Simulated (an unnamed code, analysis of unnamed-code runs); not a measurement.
# Migration in Li5SbO5 (C2/m): V_O hop (3.0 Å), charge 0

How high is the barrier when O changes place in Li5SbO5 (C2/m)? The case: V_O hop (3.0 Å), charge 0, in a cell of 88 host atoms with 1 O taken out.

Calculated with the unnamed code; plane-wave PAW DFT, PBEsol; nudged elastic band between two relaxed defect structures.

## Step 1: The structure

The cell holds 87 atoms: 40 Li, 8 Sb and 39 O. Cell: a = 10.478 Å, b = 10.478 Å, c = 11.601 Å, α = 107.4°, β = 107.4°, γ = 45.2°. It derives from Li5SbO5 (space group C2/m). Nearest the centre at fractional (0.576, 0.576, 0.286): Li67 at 1.25 Å, Li68 at 1.39 Å, O75 at 1.49 Å, Li25 at 2.57 Å, Li47 at 2.57 Å, Li27 at 2.58 Å, Li49 at 2.58 Å, O31 at 2.66 Å.

The cell's shortest repeat is 8.1 Å.

## Step 2: Relaxation of the start point, charge 0

A barrier is counted from a minimum, so both ends are relaxed first. Small random displacements break the symmetry of the ideal sites, so that the defect can distort if it gains by it.

q0.start/input.yaml reads:

```yaml
crystal:
  lattice:
    - [9.67252122, -4.02857645, -0.00426987]
    - [9.67252122, 4.02857645, -0.00426987]
    - [-3.76185088, 0.0, 10.97365054]
  atoms:
    - { symbol: Li, position: [0.14416166, 0.14416166, 0.3285463] }
    - { symbol: Li, position: [0.0, 0.0, 0.25] }
    - { symbol: Li, position: [0.34427385, 0.34427385, 0.43001393] }
    - { symbol: Li, position: [0.15572615, 0.15572615, 0.06998607] }
    - { symbol: Li, position: [0.35583834, 0.35583834, 0.1714537] }
    - { symbol: Sb, position: [0.0, 0.0, 0.0] }
    - { symbol: O, position: [0.07251339, 0.07251339, 0.41288108] }
    - { symbol: O, position: [0.25, 0.25, 0.0] }
    - { symbol: O, position: [0.42104472, 0.42104472, 0.34073075] }
    - { symbol: O, position: [0.07895528, 0.07895528, 0.15926925] }
    - { symbol: O, position: [0.42748661, 0.42748661, 0.08711892] }
    - { symbol: Li, position: [0.14416166, 0.14416166, 0.8285463] }
    - { symbol: Li, position: [0.0, 0.0, 0.75] }
    - { symbol: Li, position: [0.34427385, 0.34427385, 0.93001393] }
    - { symbol: Li, position: [0.15572615, 0.15572615, 0.56998607] }
    - { symbol: Li, position: [0.35583834, 0.35583834, 0.6714537] }
    - { symbol: Sb, position: [0.0, 0.0, 0.5] }
    - { symbol: O, position: [0.07251339, 0.07251339, 0.91288108] }
    - { symbol: O, position: [0.25, 0.25, 0.5] }
    - { symbol: O, position: [0.42104472, 0.42104472, 0.84073075] }
    - { symbol: O, position: [0.07895528, 0.07895528, 0.65926925] }
    - { symbol: O, position: [0.42748661, 0.42748661, 0.58711892] }
    - { symbol: Li, position: [0.14416166, 0.64416166, 0.3285463] }
    - { symbol: Li, position: [0.0, 0.5, 0.25] }
    - { symbol: Li, position: [0.34427385, 0.84427385, 0.43001393] }
    - { symbol: Li, position: [0.15572615, 0.65572615, 0.06998607] }
    - { symbol: Li, position: [0.35583834, 0.85583834, 0.1714537] }
    - { symbol: Sb, position: [0.0, 0.5, 0.0] }
    - { symbol: O, position: [0.07251339, 0.57251339, 0.41288108] }
    - { symbol: O, position: [0.25, 0.75, 0.0] }
    - { symbol: O, position: [0.42104472, 0.92104472, 0.34073075] }
    - { symbol: O, position: [0.07895528, 0.57895528, 0.15926925] }
    - { symbol: O, position: [0.42748661, 0.92748661, 0.08711892] }
    - { symbol: Li, position: [0.14416166, 0.64416166, 0.8285463] }
    - { symbol: Li, position: [0.0, 0.5, 0.75] }
    - { symbol: Li, position: [0.34427385, 0.84427385, 0.93001393] }
    - { symbol: Li, position: [0.15572615, 0.65572615, 0.56998607] }
    - { symbol: Li, position: [0.35583834, 0.85583834, 0.6714537] }
    - { symbol: Sb, position: [0.0, 0.5, 0.5] }
    - { symbol: O, position: [0.07251339, 0.57251339, 0.91288108] }
    - { symbol: O, position: [0.25, 0.75, 0.5] }
    - { symbol: O, position: [0.42104472, 0.92104472, 0.84073075] }
    - { symbol: O, position: [0.07895528, 0.57895528, 0.65926925] }
    - { symbol: O, position: [0.42748661, 0.92748661, 0.58711892] }
    - { symbol: Li, position: [0.64416166, 0.14416166, 0.3285463] }
    - { symbol: Li, position: [0.5, 0.0, 0.25] }
    - { symbol: Li, position: [0.84427385, 0.34427385, 0.43001393] }
    - { symbol: Li, position: [0.65572615, 0.15572615, 0.06998607] }
    - { symbol: Li, position: [0.85583834, 0.35583834, 0.1714537] }
    - { symbol: Sb, position: [0.5, 0.0, 0.0] }
    - { symbol: O, position: [0.57251339, 0.07251339, 0.41288108] }
    - { symbol: O, position: [0.75, 0.25, 0.0] }
    - { symbol: O, position: [0.92104472, 0.42104472, 0.34073075] }
    - { symbol: O, position: [0.57895528, 0.07895528, 0.15926925] }
    - { symbol: O, position: [0.92748661, 0.42748661, 0.08711892] }
    - { symbol: Li, position: [0.64416166, 0.14416166, 0.8285463] }
    - { symbol: Li, position: [0.5, 0.0, 0.75] }
    - { symbol: Li, position: [0.84427385, 0.34427385, 0.93001393] }
    - { symbol: Li, position: [0.65572615, 0.15572615, 0.56998607] }
    - { symbol: Li, position: [0.85583834, 0.35583834, 0.6714537] }
    - { symbol: Sb, position: [0.5, 0.0, 0.5] }
    - { symbol: O, position: [0.57251339, 0.07251339, 0.91288108] }
    - { symbol: O, position: [0.75, 0.25, 0.5] }
    - { symbol: O, position: [0.92104472, 0.42104472, 0.84073075] }
    - { symbol: O, position: [0.57895528, 0.07895528, 0.65926925] }
    - { symbol: O, position: [0.92748661, 0.42748661, 0.58711892] }
    - { symbol: Li, position: [0.64416166, 0.64416166, 0.3285463] }
    - { symbol: Li, position: [0.5, 0.5, 0.25] }
    - { symbol: Li, position: [0.84427385, 0.84427385, 0.43001393] }
    - { symbol: Li, position: [0.65572615, 0.65572615, 0.06998607] }
    - { symbol: Li, position: [0.85583834, 0.85583834, 0.1714537] }
    - { symbol: Sb, position: [0.5, 0.5, 0.0] }
    - { symbol: O, position: [0.75, 0.75, 0.0] }
    - { symbol: O, position: [0.92104472, 0.92104472, 0.34073075] }
    - { symbol: O, position: [0.57895528, 0.57895528, 0.15926925] }
    - { symbol: O, position: [0.92748661, 0.92748661, 0.08711892] }
    - { symbol: Li, position: [0.64416166, 0.64416166, 0.8285463] }
    - { symbol: Li, position: [0.5, 0.5, 0.75] }
    - { symbol: Li, position: [0.84427385, 0.84427385, 0.93001393] }
    - { symbol: Li, position: [0.65572615, 0.65572615, 0.56998607] }
    - { symbol: Li, position: [0.85583834, 0.85583834, 0.6714537] }
    - { symbol: Sb, position: [0.5, 0.5, 0.5] }
    - { symbol: O, position: [0.57251339, 0.57251339, 0.91288108] }
    - { symbol: O, position: [0.75, 0.75, 0.5] }
    - { symbol: O, position: [0.92104472, 0.92104472, 0.84073075] }
    - { symbol: O, position: [0.57895528, 0.57895528, 0.65926925] }
    - { symbol: O, position: [0.92748661, 0.92748661, 0.58711892] }
basis:
  ecutwfc: 420
  xc_grid: 2
hamiltonian:
  xc: pbesol
kpoints:
  mp_grid: { grid: [1, 1, 1], shift: [0.25, 0.25, 0.25] }
scf:
  occupations: { method: fixed }
  max_iter: 150
output:
  forces: true
relax:
  f_tol: 0.02
  max_steps: 70
  random_displacement: { amplitude: 0.03, seed: 2443 }
```

Run with:

```console
dft run input.yaml --threads 32 --pin off --max-ram 84787MiB --backend cuda --events-out ev --progress --plain --runs-dir out --max-vram 78GiB
```

What it wrote:

```text
[...]
Engine: dft, aarch64-unknown-linux-gnu
[...]
Pseudopotential: Li, paw, valence charge 3, recommended cutoff 420 eV (normal), Li.paw
Pseudopotential: Sb, paw, valence charge 15, recommended cutoff 420 eV (normal), Sb.paw
Pseudopotential: O, paw, valence charge 6, recommended cutoff 420 eV (normal), O.paw
Functional definition: PBEsol
[...]
Crystal: 87 atoms, lattice volume = 855.080 Å³
Basis set: ecut = 420 eV, 16739 PW (Γ), exchange–correlation on 144×144×160 points (8 copies of the dense FFT grid, shifted against one another)
Bands: 324, of which v1, the nominal top of the filled ones, is band 237 counted from 1 (236 counted from 0)
[...]
k-points: 1
[...]
SCF 1 converged in 8 iterations: F = -81321.276193 eV  dr2 = 1.01e-6
[...]
relax step   1: F+E_penalty+E_count = -81321.27619292 eV  Δ(F+E_penalty+E_count) = +0.000e0 eV  max|allowed force component| = 2.096e0 eV/Å  Δτ_max = 0.0000 Å  (8 SCF iters, dr2 threshold 1.00e-5 eV,  [...]
[...]
automatic band count: iteration 1 solves 308 bands in place of 324: the levels show a gap, and the empty bands left out lie too high to hold charge; the band table lists the bands solved (type scf.n_e [...]
[...]
relax step   2: F+E_penalty+E_count = -81322.18357042 eV  Δ(F+E_penalty+E_count) = -9.074e-1 eV  max|allowed force component| = 7.260e-1 eV/Å  Δτ_max = 0.1648 Å  (7 SCF iters, dr2 threshold 1.00e-4 eV [...]
[...]
SCF 9 converged in 7 iterations: F = -81322.582676 eV  dr2 = 1.92e-7
[...]
SCF 10 converged in 8 iterations: F = -81322.579068 eV  dr2 = 7.41e-7
[...]
SCF 13 converged in 3 iterations: F = -81322.591598 eV  dr2 = 5.84e-8
[...]
SCF converged after 3 iterations
[...]
```

Run time: 7.9 s. Hardware: 1 × NVIDIA GB200 with 32 threads of Arm Neoverse V2, shared host; peak memory 1.4 GiB.

Relaxation path:

| step | energy less that of the first step (eV) | largest force component (eV/Å) |
| --- | --- | --- |
| 1 | 0.0000 | 2.0959 |
| 3 | -0.7478 | 0.8922 |
| 5 | -1.2436 | 0.1422 |
| 7 | -1.2842 | 0.0522 |
| 9 | -1.3065 | 0.0657 |
| 11 | -1.3119 | 0.0798 |
| 13 | -1.3154 | 0.0120 |

Relaxation step 3 was tried and not accepted.

The atoms that moved most (Å, from the sites as typed, ahead of the random displacement):

| atom | dx | dy | dz | length |
| --- | --- | --- | --- | --- |
| O19 | -0.016 | 0.003 | -0.293 | 0.294 |
| O63 | -0.015 | -0.063 | 0.286 | 0.293 |
| Li80 | 0.103 | 0.011 | 0.272 | 0.291 |
| O41 | 0.049 | 0.037 | -0.279 | 0.286 |
| O84 | -0.036 | 0.004 | 0.283 | 0.285 |
| Li68 | -0.207 | -0.048 | -0.121 | 0.244 |
| O8 | -0.025 | 0.000 | 0.234 | 0.235 |
| O73 | -0.036 | -0.005 | -0.217 | 0.220 |

Neighbours of O75 at the end:

```
atom  distance (Å)
Li67         1.877
Sb72         1.991
Li49         2.036
Li68         2.122
Li27         2.159
Li70         2.182
 O11         2.746
 O30         2.765
```

Numbers from this step:

```yaml
free_energy: -81322.5916 eV
r_m_s_move_of_the_farther_half_of_the_atoms: 0.1089 Å
largest_move_from_the_ideal_geometry_of_this_structure_a_common_shift_of_the_far_atoms_taken_out: 0.2952 Å
```

The relaxation gained 1.315 eV and ended with a largest force component of 0.012 eV/Å.

## Step 3: Relaxation of the end point, charge 0

The end point is relaxed in the same cell and settings, so that the two energies compare. Atoms more than 3.2 Å from the middle of the hop start where the first relaxation left them, the nearer ones on or close to their ideal places, with small random displacements.

q0.end/input.yaml reads:

```yaml
crystal:
  lattice:
    - [9.67252122, -4.02857645, -0.00426987]
    - [9.67252122, 4.02857645, -0.00426987]
    - [-3.76185088, 0.0, 10.97365054]
  atoms:
    - { symbol: Li, position: [0.14302374, 0.1485164, 0.33173711] }
    - { symbol: Li, position: [-0.00776492, 0.00800157, 0.25299362] }
[... 8 atom lines left out ...]
    - { symbol: O, position: [0.42748661, 0.42748661, 0.08711892] }
[... 13 atom lines left out ...]
    - { symbol: Li, position: [0.34427385, 0.84427385, 0.43001393] }
[... 1 atom line left out ...]
    - { symbol: Li, position: [0.35583834, 0.85583834, 0.1714537] }
[... 3 atom lines left out ...]
    - { symbol: O, position: [0.42104472, 0.92104472, 0.34073075] }
[... 15 atom lines left out ...]
    - { symbol: Li, position: [0.84427385, 0.34427385, 0.43001393] }
[... 1 atom line left out ...]
    - { symbol: Li, position: [0.85583834, 0.35583834, 0.1714537] }
[... 3 atom lines left out ...]
    - { symbol: O, position: [0.92104472, 0.42104472, 0.34073075] }
[... 13 atom lines left out ...]
    - { symbol: Li, position: [0.64416166, 0.64416166, 0.3285463] }
    - { symbol: Li, position: [0.5, 0.5, 0.25] }
[... 6 atom lines left out ...]
    - { symbol: O, position: [0.57254, 0.57254, 0.41317] }
[... 4 atom lines left out ...]
    - { symbol: Li, position: [0.65572615, 0.65572615, 0.56998607] }
[... 1 atom line left out ...]
    - { symbol: Sb, position: [0.51112769, 0.50515523, 0.49352961] }
[... 4 atom lines left out ...]
    - { symbol: O, position: [0.9373446, 0.91526839, 0.58859678] }
basis:
  ecutwfc: 420
  xc_grid: 2
hamiltonian:
  xc: pbesol
kpoints:
  mp_grid: { grid: [1, 1, 1], shift: [0.25, 0.25, 0.25] }
scf:
  occupations: { method: fixed }
  max_iter: 150
output:
  forces: true
relax:
  f_tol: 0.02
  max_steps: 70
  random_displacement: { amplitude: 0.01, seed: 2443 }
```

What it wrote:

```text
[...]
Crystal: 87 atoms, lattice volume = 855.080 Å³
Basis set: ecut = 420 eV, 16739 PW (Γ), exchange–correlation on 144×144×160 points (8 copies of the dense FFT grid, shifted against one another)
Bands: 324, of which v1, the nominal top of the filled ones, is band 237 counted from 1 (236 counted from 0)
[...]
k-points: 1
[...]
SCF iter   3: F=—  HF=-81320.399898 eV  |F-HF|=—  |Δ(HF+E_count)|=   2.18e-2  Δρ=1.30e-3  dr2=2.84e-2  ethr=1.86e-5  ⟨swp⟩=2.0  Hψ=362  notcnv=0  defer=69
[...]
SCF 1 converged in 8 iterations: F = -81320.392084 eV  dr2 = 2.12e-6
[...]
relax step   1: F+E_penalty+E_count = -81320.39208428 eV  Δ(F+E_penalty+E_count) = +0.000e0 eV  max|allowed force component| = 7.400e0 eV/Å  Δτ_max = 0.0000 Å  (8 SCF iters, dr2 threshold 1.00e-5 eV,  [...]
[...]
SCF 8 converged in 7 iterations: F = -81322.849634 eV  dr2 = 2.32e-8
relax step   8: F+E_penalty+E_count = -81322.84963425 eV  Δ(F+E_penalty+E_count) = -8.133e-4 eV  max|allowed force component| = 1.152e-2 eV/Å  Δτ_max = 0.0103 Å  (7 SCF iters, accepted)
SCF converged after 7 iterations
[...]
```

It took 5.4 s on 1 × NVIDIA GB200 with 32 threads; peak memory 1.4 GiB; 24 s of CPU time.

The steps of the relaxation:

| step | energy less that of the first step (eV) | largest force component (eV/Å) |
| --- | --- | --- |
| 1 | 0.0000 | 7.3998 |
| 3 | -2.3097 | 0.5366 |
| 5 | -2.4400 | 0.1891 |
| 7 | -2.4567 | 0.0465 |
| 8 | -2.4575 | 0.0115 |

The atoms that moved most (Å, from the sites as typed, ahead of the random displacement):

```csv
atom,dx,dy,dz,length
Li68,-0.320,-0.039,0.083,0.333
Li70,0.209,0.008,-0.229,0.310
Li78,-0.174,0.006,0.147,0.228
Sb82,-0.204,0.031,0.097,0.228
Sb72,0.130,-0.044,0.179,0.226
Li27,0.014,0.212,-0.033,0.215
O52,0.059,-0.078,-0.178,0.203
Li67,0.030,0.016,0.199,0.202
```

Neighbours of O75 at the end:

```
atom  distance (Å)
Li67         1.905
Li68         1.940
Sb82         1.999
Li47         2.033
Li25         2.096
Li80         2.118
  O9         2.779
 O41         2.798
 O86         2.827
 O63         2.851
```

Read from the output:

| Quantity | Value |
| --- | --- |
| free energy | -81322.8496 eV |
| r.m.s. move of the farther half of the atoms | 0.1103 Å |
| largest move from the ideal geometry of this structure, a common shift of the far atoms taken out | 0.3419 Å |

The relaxation gained 2.458 eV and ended with a largest force component of 0.011 eV/Å. The end lies 0.258 eV below the start.

(Continued in part 2 of 3.)

[Logs are printed without paths, hosts, clocks, repeated set-up lines and the standing remarks that a program may print on its own settings, such as how far it seeks lower states.]

[Hosts, paths, dates, database ids (printed as entryN), source tags and the programs' standing remarks are cut or masked in the printed files.]
